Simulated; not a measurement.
**Where V_S-Na_Cd puts its levels in the gap of CdS (P6_3mc)**

Charge states of V_S-Na_Cd in CdS (P6_3mc), set against the band edges. Model: a cell of 72 host atoms with 1 site emptied and Na put on another atom's site.

Main program and level: unnamed code; place-levels on r2SCAN runs: charge-transition levels and formation energies with image-charge correction and potential alignment at the atomic sites; PAW set soft_1.

## Step 1: The structure

The cell holds 71 atoms: 35 Cd, 35 S and 1 Na. Cell: a = 12.492 Å, b = 12.492 Å, c = 13.535 Å, α = 90.0°, β = 90.0°, γ = 120.0°. It derives from CdS (space group P6_3mc). Nearest the centre at fractional (0.500, 0.333, 0.469): Na30 at 1.27 Å, S32 at 3.20 Å, Cd33 at 3.20 Å, S3 at 3.21 Å, Cd61 at 3.21 Å, Cd37 at 3.21 Å, S27 at 3.21 Å, Cd36 at 3.99 Å.

Known beforehand: the electronic dielectric constant, (6.29, 6.29, 6.38), and the static one, (9.82, 9.82, 10.49), computed on the host (DFPT, PBEsol, on the r2SCAN cell), and a cell off the functional's own equilibrium shifts the ionic part.

The cell's shortest repeat is 12.5 Å.

## Step 2: What was run first

Levels follow from differences of total energies between charge states, each relaxed by itself.

Each atom starts 0.05 Å or so off its site in a random direction: a symmetric start keeps its symmetry, and would miss off-centre moves and Jahn–Teller distortions. Forces are taken at one point at (¼, ¼, ¼). The cell holds 1 electron more than the neutral one, with a uniform background that keeps it neutral on the whole.

The sampling was tested on the host first: at the k-points planned (1x1x1 shifted 0.25 0.25 0.25) its energy lies -0.011 eV an atom from the dense-mesh value, under the bound of 0.02 eV set for this test; that bounds the host's error, not the defect's.

One state's input; the others differ in charge, spin, start and seed, and in occupations where the table says so.

qm1.relax/input.yaml

```yaml
crystal:
  lattice:
    - [12.49167814, -9.0e-08, 0.0]
    - [-6.245839, 10.81811065, 0.0]
    - [0.0, 0.0, 13.53501593]
  atoms:
    - { symbol: Cd, position: [0.22222222, 0.11111111, 0.25005261] }
    - { symbol: Cd, position: [0.11111111, 0.22222222, 5.261e-05] }
    - { symbol: S, position: [0.22222222, 0.11111111, 0.43844739] }
[... 1 atom line left out ...]
    - { symbol: Cd, position: [0.22222222, 0.11111111, 0.75005261] }
    - { symbol: Cd, position: [0.11111111, 0.22222222, 0.50005261] }
[... 4 atom lines left out ...]
    - { symbol: S, position: [0.22222222, 0.44444444, 0.43844739] }
[... 13 atom lines left out ...]
    - { symbol: Cd, position: [0.55555556, 0.11111111, 0.25005261] }
[... 1 atom line left out ...]
    - { symbol: S, position: [0.55555556, 0.11111111, 0.43844739] }
    - { symbol: S, position: [0.44444444, 0.22222222, 0.18844739] }
[... 1 atom line left out ...]
    - { symbol: Na, position: [0.44444444, 0.22222222, 0.50005261] }
[... 1 atom line left out ...]
    - { symbol: S, position: [0.44444444, 0.22222222, 0.68844739] }
    - { symbol: Cd, position: [0.55555556, 0.44444444, 0.25005261] }
[... 1 atom line left out ...]
    - { symbol: S, position: [0.44444444, 0.55555556, 0.18844739] }
    - { symbol: Cd, position: [0.55555556, 0.44444444, 0.75005261] }
    - { symbol: Cd, position: [0.44444444, 0.55555556, 0.50005261] }
[... 1 atom line left out ...]
    - { symbol: S, position: [0.44444444, 0.55555556, 0.68844739] }
[... 13 atom lines left out ...]
    - { symbol: Cd, position: [0.77777778, 0.22222222, 0.50005261] }
[... 4 atom lines left out ...]
    - { symbol: S, position: [0.88888889, 0.44444444, 0.43844739] }
    - { symbol: S, position: [0.77777778, 0.55555556, 0.18844739] }
[... 1 atom line left out ...]
    - { symbol: Cd, position: [0.77777778, 0.55555556, 0.50005261] }
[... 1 atom line left out ...]
    - { symbol: S, position: [0.77777778, 0.55555556, 0.68844739] }
[... 7 atom lines left out ...]
    - { symbol: S, position: [0.77777778, 0.88888889, 0.68844739] }
  host:
    repeats: [3, 3, 2]
    atoms:
      - { symbol: Cd, position: [0.66666667, 0.33333333, 0.50010522] }
      - { symbol: Cd, position: [0.33333333, 0.66666667, 0.00010522] }
      - { symbol: S, position: [0.66666667, 0.33333333, 0.87689478] }
      - { symbol: S, position: [0.33333333, 0.66666667, 0.37689478] }
total_charge: -1
basis:
  ecutwfc: 500
  xc_grid: 2
hamiltonian:
  xc: r2scan
  pseudopotentials: { kind: paw, paw: { folder: soft_1 } }
kpoints:
  mp_grid: { grid: [1, 1, 1], shift: [0.25, 0.25, 0.25] }
scf:
  occupations: { method: fixed }
  max_iter: 100
output:
  forces: true
  charged_corrections:
    epsilon: [6.29, 6.29, 6.38]
    static_epsilon: [9.82, 9.82, 10.49]
    defect_position: [0.5, 0.333333, 0.46925]
relax:
  f_tol: 0.02
  max_steps: 80
  random_displacement: { amplitude: 0.05, seed: 6453 }
checkpoint:
  write: "../qm1.relax.run"
  compress: false
  write_wavefunctions: true
  write_every: 100000
```

The run is started by

```sh
$ dft run input.yaml --threads 32 --pin off --max-ram 56524MiB --backend cuda --events-out ev --progress --plain --runs-dir out --max-vram 78GiB
```

The relaxed structure is kept and the sampling changed to a 2×2×2 shifted mesh.

The run of this state that the levels use, under r2SCAN:

qm1.point/input.yaml

```yaml
crystal:
  checkpoint: "../qm1.relax.run"
  host: checkpoint
total_charge: -1
basis:
  ecutwfc: 500
  xc_grid: 2
hamiltonian:
  xc: r2scan
  pseudopotentials: { kind: paw, paw: { folder: soft_1 } }
kpoints:
  mp_grid: { grid: [2, 2, 2], shift: [0.5, 0.5, 0.5] }
scf:
  occupations: { method: fermi_dirac, width: 0.01 }
  max_iter: 100
output:
  forces: true
  eigenvalues: true
  charged_corrections:
    epsilon: [6.29, 6.29, 6.38]
    static_epsilon: [9.82, 9.82, 10.49]
    defect_position: [0.5, 0.333333, 0.46925]
  eigenstates: { localisation: true }
  populations: true
  band_densities: [{ bands: [v1, v1] }, { bands: [c1, c1] }]
  write_density: true
  write_potential: true
  volumetric_format: npy
  elf: true
checkpoint:
  read: "../qm1.relax.run"
  write: "../qm1.point.run"
  compress: false
  write_wavefunctions: false
  write_every: 100000
```

Relaxations under r2SCAN at one point at (¼, ¼, ¼); times on 1 × NVIDIA GB200 with 32 threads of Arm Neoverse V2, shared host:

```
charge  moment (μB)  occupations    outcome  steps  largest displacement against the far atoms (Å)  time
    −1            0        fixed  converged      8                                            0.63  10 s
    −1            2        fixed  converged     10                                            0.36  20 s
     0            1        fixed  converged     16                                            0.64  32 s
    +1            0        fixed  converged      8                                            0.81  12 s
    +1            2        fixed  converged     11                                            0.42  31 s
    +2            1        fixed  converged      7                                            0.81  22 s
```

Single points under r2SCAN at a 2×2×2 shifted mesh; times on 1 × NVIDIA GB200 with 32 threads of Arm Neoverse V2, shared host:

```
charge  moment (μB)  occupations    outcome   time
    −1            0  fermi-dirac  converged    8 s
    −1            2  fermi-dirac  converged   21 s
     0            1  fermi-dirac  converged   17 s
    +1            0  fermi-dirac  converged  7.8 s
    +1            2  fermi-dirac  converged   19 s
    +2            1  fermi-dirac  converged   19 s
```

Distances (Å) from the ideal centre to the nearest atoms after relaxation with r2SCAN:

```
charge  moment (μB)       1.       2.       3.       4.       5.       6.
    −1            0  Na 1.12  Cd 2.75  Cd 2.78  Cd 2.79   S 3.22   S 3.30
    −1            2  Na 0.92  Cd 3.00  Cd 3.06  Cd 3.08   S 3.17   S 3.20
     0            1  Na 1.01  Cd 3.12  Cd 3.15   S 3.22   S 3.24   S 3.24
    +1            0  Na 1.13   S 3.20   S 3.22   S 3.26  Cd 3.84  Cd 3.85
    +1            2  Na 0.93  Cd 3.00   S 3.18   S 3.22   S 3.26  Cd 3.40
    +2            1  Na 1.08   S 3.22   S 3.23   S 3.23  Cd 3.84  Cd 3.84
```

## Step 3: place-levels, r2SCAN

A charged cell interacts with its images and the background, and its potential has another zero than the host's. place-levels removes the first by a point-charge model, screened by the static dielectric constant since the ions have relaxed around the charge, and the second by comparing potentials at atoms far from the defect.

The host is a run of the defect-free crystal in the same cutoffs, grids and k-points, so that basis and sampling errors cancel in part in the differences. The host is run in a cell of 4 atoms on a matching mesh. Its band edges are searched through the zone by a band path, so the gap is smaller than, or equal to, that on the mesh. Chemical potentials are energies per atom of S (S12 rings, Pnnm, not the stable S8 form), Cd (hcp) and Na (bcc), run with the same functional and cutoff.

levels.point.yaml

```yaml
host:
  run: host.point.run
states: [qm1.point.run, qm1_M2.point.run, q0_M1.point.run, qp1.point.run, qp1_M2.point.run, qp2_M1.point.run]
geometry_from:
  qm1.point.run: qm1.relax.run
  qm1_M2.point.run: qm1_M2.relax.run
  q0_M1.point.run: q0_M1.relax.run
  qp1.point.run: qp1.relax.run
  qp1_M2.point.run: qp1_M2.relax.run
  qp2_M1.point.run: qp2_M1.relax.run
  host.point.run: host.relax.run
chemical_potentials:
  S:
    energy: -905.804739
    dataset: "<sha256 of the dataset>"
  Cd:
    energy: -8268.253598
    dataset: "<sha256 of the dataset>"
  Na:
    energy: -1488.616329
    dataset: <sha256 of the dataset>
epsilon: [6.29, 6.29, 6.38]
static_epsilon: [9.82, 9.82, 10.49]
vertical:
  - { from: qm1.point.run, to: qm1.point_neutral.run }
  - { from: qm1_M2.point.run, to: qm1_M2.point_neutral.run }
  - { from: qp1.point.run, to: qp1.point_neutral.run }
  - { from: qp1_M2.point.run, to: qp1_M2.point_neutral.run }
  - { from: qp2_M1.point.run, to: qp2_M1.point_neutral.run }
```

The run is started by

```sh
$ dft place-levels levels.point.yaml -- --threads 32 --pin off --max-ram 56524MiB --backend cuda --max-vram 78GiB
```

Numbers of over 12 decimals in the logs are rounded to 6 here.

Output:

```text
[... repeated set-up lines and file paths are left out, and long positions are rounded to six places ...]
(+2/+1) 0.000 eV above the valence edge (-0.333 eV without the band-filling correction), 1.628 eV under the conduction edge
(+1/0) 1.687 eV above the valence edge, in the conduction band; not on the lower envelope
(0/-1) 0.798 eV above the valence edge, 0.830 eV under the conduction edge; not on the lower envelope
(+1/-1) 1.242 eV above the valence edge, 0.385 eV under the conduction edge: charges between them are lowest nowhere
formation energy of charge +2: +1.026 eV with the Fermi level at the valence edge
formation energy of charge +1: +1.026 eV with the Fermi level at the valence edge
formation energy of charge 0: +2.713 eV with the Fermi level at the valence edge
formation energy of charge -1: +3.511 eV with the Fermi level at the valence edge
vertical -1 to 0: no energy, since no alignment is typed
  the change from vertical[0].from (qm1.point.run) to vertical[0].to (qm1.point_neutral.run): by its potential at epsilon [6.29, 6.29, 6.38] it stands at 0.557 0.508 0.435, with an rms radius of about 4.4 Å (2.5 2.6 2.5 Å across the planes of the cell's [...]
vertical -1 to 0: no energy, since no alignment is typed
  the change from vertical[1].from (qm1_M2.point.run) to vertical[1].to (qm1_M2.point_neutral.run): by its potential at epsilon [6.29, 6.29, 6.38] it stands at 0.647 0.499 0.439, with an rms radius of about 2.9 Å (2.0 0.9 1.9 Å across the planes of the cell's [...]
vertical +1 to 0: no energy, since no alignment is typed
  the change from vertical[2].from (qp1.point.run) to vertical[2].to (qp1.point_neutral.run): by its potential at epsilon [6.29, 6.29, 6.38] it stands at 0.614 0.537 0.459, with an rms radius of about 5.5 Å (3.2 2.5 3.6 Å across the planes of the cell's [...]
vertical +1 to 0: no energy, since no alignment is typed
  the change from vertical[3].from (qp1_M2.point.run) to vertical[3].to (qp1_M2.point_neutral.run): by its potential at epsilon [6.29, 6.29, 6.38] it stands at 0.159 0.112 0.600, with an rms radius of about 6.9 Å (4.5 2.7 4.5 Å across the planes of the cell's [...]
vertical +2 to 0: no energy, since no alignment is typed
  the change from vertical[4].from (qp2_M1.point.run) to vertical[4].to (qp2_M1.point_neutral.run): by its potential at epsilon [6.29, 6.29, 6.38] it stands at 0.583 0.410 0.488, with an rms radius of about 7.2 Å (4.0 3.9 4.5 Å across the planes of the cell's [...]
  edges by r2scan, gap 1.628 eV; the host is sampled to repeats of 24.98 Å
  the defect's cells are sampled to repeats of 24.98 Å, like sampling
  charge +2: -322650.1471 eV with its correction of +0.008 eV, at epsilon [9.82, 9.82, 10.49], aligned at sites: -0.3591 eV, mean over 32 atomic sites at or beyond 6.25 Å from the defect at [0.5000, 0.3333, 0.4693], with -0.000000 for the charge's moments and [...]
  states[5] (qp2_M1.point.run): levels filled in part (TS 0.005 eV): its energy is of no whole electron's
[...]
of vertical[1].to (qm1_M2.point_neutral.run): its displacements don't fall off away from the defect: farther atoms stand 0.055 Å off the host's places. [...]
  of vertical[2].from (qp1.point.run): it parts from the run at its places by a charge that spreads by about 3.2 Å along one vector (1.9 Å or more is wide), by its potential at epsilon [6.29, 6.29, 6.38], taken for that of held ions (one typed too small [...]
  of vertical[2].to (qp1.point_neutral.run): its moments are held at its close (magnetization.spin_locking), by a field of 0.190 eV a Bohr magneton, and its energy and levels are of the state that this holds: a run that lets them go can end lower; [...]
  vertical[3].from (qp1_M2.point.run): levels filled in part (TS 0.006 eV): its energy is of no whole electron's
  of vertical[3].from (qp1_M2.point.run): its displacements don't fall off away from the defect: farther atoms stand 0.026 Å off the host's places. [...]
  of vertical[3].to (qp1_M2.point_neutral.run): its displacements don't fall off away from the defect: farther atoms stand 0.026 Å off the host's places. If it and the host are in different
```

The job ended after 0.83 s (32 threads of Arm Neoverse V2, shared host).

Under r2SCAN the gap is 1.63 eV, (+2/+1) 0.00 (with band filling), (+1/0) 1.69 (outside the gap), (0/−1) 0.80 eV; the steps are inverted, so the lowest state changes at (+1/−1) 1.24 eV.

Levels between the charges placed, in eV above the valence top:

```
        gap (eV)  (+2/+1)  (+1/0)  (0/−1)
r2SCAN      1.63     0.00    1.69    0.80
```

Corrections by state:

```
charge  moment (μB)  image terms and alignment (eV)  band filling (eV)                                ε used  over the lowest of its charge, as the program ranks them, band filling apart (eV)
    +2          1.0                           0.008             -0.333  principal values (9.82, 9.82, 10.49)                                                                              0.000
    +1          0.0                           0.010                  -  principal values (9.82, 9.82, 10.49)                                                                              0.000
     0          1.0                           0.049                  -                                     -                                                                              0.000
    −1          0.0                           0.379                  -  principal values (9.82, 9.82, 10.49)                                                                              0.000
    +1          2.0                          -0.136                  -  principal values (9.82, 9.82, 10.49)                                                                              1.879
    −1          2.0                           0.381                  -  principal values (9.82, 9.82, 10.49)                                                                              1.778
```

The charged structures listed were also run neutral, and place-levels reads from each pair, by the potential or the spins, how wide the charge is by which they differ; that can be the carrier of either run.

```
charge  rms radius (Å)  spread where it is widest against the cell (Å)  wide from (Å)  reading
    +2             7.2                                            3.98           1.87     wide
    +1             5.5                                            3.24           1.87     wide
    −1             4.4                                            2.55           1.87     wide
```

The neutral runs of these pairs need not share the spin of the lowest neutral state, and very wide values only mean spread over the cell.

From the program's caveats on the states, each cut to its opening words:

- charge +2 (1 μB): it parts from the run at its places by a charge that spreads by about 4 Å along one vector (1.9 Å or more is wide), by its potential at epsilon [6.29, 6.29, [...]
- charge +2 (1 μB): a band-filling correction moves a carrier to the host's band edge, which changes its energy by -0.333 eV
- charge +2 (1 μB): the far atoms show a dipole or second moment of the defect's charge, for which the correction takes or leaves out 0.059 eV: further moments aren't read, and [...]
- charge +2 (1 μB): its moments are held at its close (magnetization.spin_locking), by a field of 0.008 eV a Bohr magneton, and its energy and levels are of the state that this [...]
- charge +2 (1 μB), 0 (1 μB), +1 (2 μB), −1 (2 μB): flagged: stability check not made
- charge +1: it parts from the run at its places by a charge that spreads by about 3.2 Å along one vector (1.9 Å or more is wide), by its potential at epsilon [6.29, 6.29, [...]
- charge +1: the far atoms show a dipole or second moment of the defect's charge, for which the correction takes or leaves out 0.102 eV: further moments aren't read, and [...]
- charge −1: it parts from the run at its places by a charge that spreads by about 2.6 Å along one vector (1.9 Å or more is wide), by its potential at epsilon [6.29, 6.29, [...]
- charge +1 (2 μB): it parts from the run at its places by a charge that spreads by about 4.5 Å along one vector (1.9 Å or more is wide), by its potential at epsilon [6.29, 6.29, [...]
- charge +1 (2 μB): its displacements don't fall off away from the defect: farther atoms stand 0.026 Å off the host's places
- charge +1 (2 μB): its moments are held at its close (magnetization.spin_locking), by a field of 0.575 eV a Bohr magneton, and its energy and levels are of the state that this [...]
- charge −1 (2 μB): it parts from the run at its places by a charge that spreads by about 2 Å along one vector (1.9 Å or more is wide), by its potential at epsilon [6.29, 6.29, [...]
- charge −1 (2 μB): its displacements don't fall off away from the defect: farther atoms stand 0.055 Å off the host's places
- charge −1 (2 μB): its moments are held at its close (magnetization.spin_locking), by a field of 0.456 eV a Bohr magneton, and its energy and levels are of the state that this [...]

The host's formation energy from the elements is -0.809 eV per atom; it sets how far the chemical potentials can move.

Limit set by the element alone; other compounds of these elements are not counted. Chemical potentials from the elements' reference states: Cd 0.00 eV, S -1.62 eV, Na 0.00 eV. Formation energy by charge state (Cd-rich; gap 1.63 eV):

```
charge  at valence top (eV)  at conduction bottom (eV)  correction included (eV)
    +2                -0.59                       2.66                     -0.32
    +1                -0.59                       1.04                      0.01
     0                 1.10                       1.10                      0.05
    −1                 1.89                       0.27                      0.38
```

```tsv
Fermi level (eV)	lowest formation energy (eV)
0.00	-0.59
0.15	-0.44
0.30	-0.30
0.44	-0.15
0.59	0.00
0.74	0.15
0.89	0.30
1.04	0.44
1.18	0.59
1.33	0.56
1.48	0.41
1.63	0.27
```

Limit set by the element alone; other compounds of these elements are not counted. Chemical potentials from the elements' reference states: S 0.00 eV, Cd -1.62 eV, Na 0.00 eV. Formation energy by charge state (S-rich; gap 1.63 eV):

```
charge  at valence top (eV)  at conduction bottom (eV)  correction included (eV)
    +2                -0.59                       2.66                     -0.32
    +1                -0.59                       1.04                      0.01
     0                 1.10                       1.10                      0.05
    −1                 1.89                       0.27                      0.38
```

| Fermi level (eV) | lowest formation energy (eV) |
| --- | --- |
| 0.00 | -0.59 |
| 0.15 | -0.44 |
| 0.30 | -0.30 |
| 0.44 | -0.15 |
| 0.59 | 0.00 |
| 0.74 | 0.15 |
| 0.89 | 0.30 |
| 1.04 | 0.44 |
| 1.18 | 0.59 |
| 1.33 | 0.56 |
| 1.48 | 0.41 |
| 1.63 | 0.27 |

[end of part 1 of 2]

[Logs are printed without paths, hosts, clocks, repeated set-up lines and the standing remarks that a program may print on its own settings, such as how far it seeks lower states.]

[Hosts, paths, dates, database ids (printed as entryN), source tags and the programs' standing remarks are cut or masked in the printed files.]

[Where a table of states has a column of steps, it counts the stored structures, which are thinned; the runs took as many ionic steps or more.]

[A defect's name tells the site on which it was built; relaxed atoms can leave that site.]

[For some hosts the program warned that the k-mesh of the response run may be too coarse for force constants and the static dielectric constant; such warnings are not shown here.]
